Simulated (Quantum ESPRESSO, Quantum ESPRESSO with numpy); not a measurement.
# TlBr: |S| of electrons against n = N_ionised, fitted and tested on a withheld row

System: TlBr, 1 Tl and 1 Br in the cell, space group Fm-3m. Cell as run: a = 4.538, b = 4.538, c = 4.538 Å, angles 60.0, 60.0, 60.0°, 2 atoms. From the study “TlBr: polar coupling, polarons and model mobilities”.

Method: DFT LDA, scalar-relativistic, plane waves, PseudoDojo norm-conserving pseudopotentials (Quantum ESPRESSO 7.5). Settings shared by all rows: cutoff 62 Ry, fixed occupations. The relaxation-time mobilities include in-scattering, computed again from the inputs after a first pass without it. The continuum model cannot tell whether a carrier traps itself on a few atoms, as holes do in many halides and oxides. Two models stand side by side: the polaron model dresses the carrier and counts polar modes alone, while the relaxation-time model keeps the bare mass and adds acoustic and impurity scattering, so their mobilities need not agree. Hellwarth's formula also reads low where kT is well under the phonon energy, by about 3kT/2ħω. These are closed-form models on parabolic, isotropic bands, good for trends.

Parabolic valleys; elastic rates added, polar scattering with in-scattering (Rode's ladder).

Computed values, one withheld:

```csv
n = N_ionised (cm⁻³),|S| of electrons (μV/K)
1.000e15,1058
1.000e16,860
1.000e17,662
1.000e18,?
1.000e19,275
1.000e20,105
```

Q: Fit the rows given and predict the |S| of electrons at n = N_ionised = 1.000e18 cm⁻³.

**Law.** For a non-degenerate semiconductor the Seebeck coefficient moves by (k/e) ln 10 = 198 μV/K for each decade of carriers, a straight line in log10 n. Only rows with |S| over 200 μV/K (a picked bound, near the onset of degeneracy) and past any maximum of |S| are used. In symbols, S = c0 + c1 log10 n, with |S| of electrons in μV/K.

**Fit.** Least squares on 4 rows: the means are 16.75 for log10 n and 713.75 for the value; the sums about the means are Sxx = 8.75 and Sxy = -1712.25. So c1 = Sxy/Sxx = -195.69 and c0 = 713.75 − c1 × 16.75 = 3991.49.

```csv
n = N_ionised (cm⁻³),log10 n,computed,fit,computed − fit
1.000e15,15,1058,1056.1,1.9
1.000e16,16,860,860.4,-0.4
1.000e17,17,662,664.8,-2.8
1.000e19,19,275,273.4,1.6
```

The slope is -196 μV/K a decade, 99 % of the non-degenerate 198.

**Prediction.** At n = N_ionised = 1.000e18 cm⁻³, log10 n = 18, so the law predicts 469.1 μV/K. The computed value is 468 μV/K, 1.1 below the prediction (0.2 % of it). The row lies between fitted rows, so this is an interpolation. The miss is smaller than the rms residual of the fit, 1.9.

Wall times in the study that this comes from, which may hold more runs than are used here (LDA, TlBr, 2 atoms, cutoff 62 Ry), on shared hosts:

| program | run | k-mesh | dense mesh | hardware | runs | wall time |
| --- | --- | --- | --- | --- | --- | --- |
| Quantum ESPRESSO's pw.x | SCF | 6×6×6 | – | 4 MPI ranks of Arm Neoverse V2 | 8 | 3.9 to 6.7 s each |
| Quantum ESPRESSO's pw.x | cell relaxation | 6×6×6 | – | 4 MPI ranks of Arm Neoverse V2 | 1 | 30 s |
| Quantum ESPRESSO's pw.x | states at fixed density | 18×18×18 | 18×18×18 | 4 MPI ranks of Arm Neoverse V2 | 1 | 31 s |
| Quantum ESPRESSO's pw.x | bands at fixed density | – | – | 4 MPI ranks of Arm Neoverse V2 | 8 | 1.7 to 17 s each |
| Quantum ESPRESSO's ph.x | phonons by linear response | 6×6×6 | – | 4 MPI ranks of Arm Neoverse V2 | 1 | 76 s |
| Quantum ESPRESSO's dynmat.x | zone-centre modes, IR and Raman | 6×6×6 | – | 1 thread of Arm Neoverse V2 | 2 | 0.47 s each |

Each time is that of one step. Some steps read the files of earlier runs, which need not all be listed here.

[Launcher and loader lines and one remark on files are left out of these logs.]

[Logs are printed without paths, hosts, clocks, repeated set-up lines and the standing remarks that a program may print on its own settings, such as how far it seeks lower states.]

[Hosts, paths, dates, database ids (printed as entryN), source tags and the programs' standing remarks are cut or masked in the printed files.]
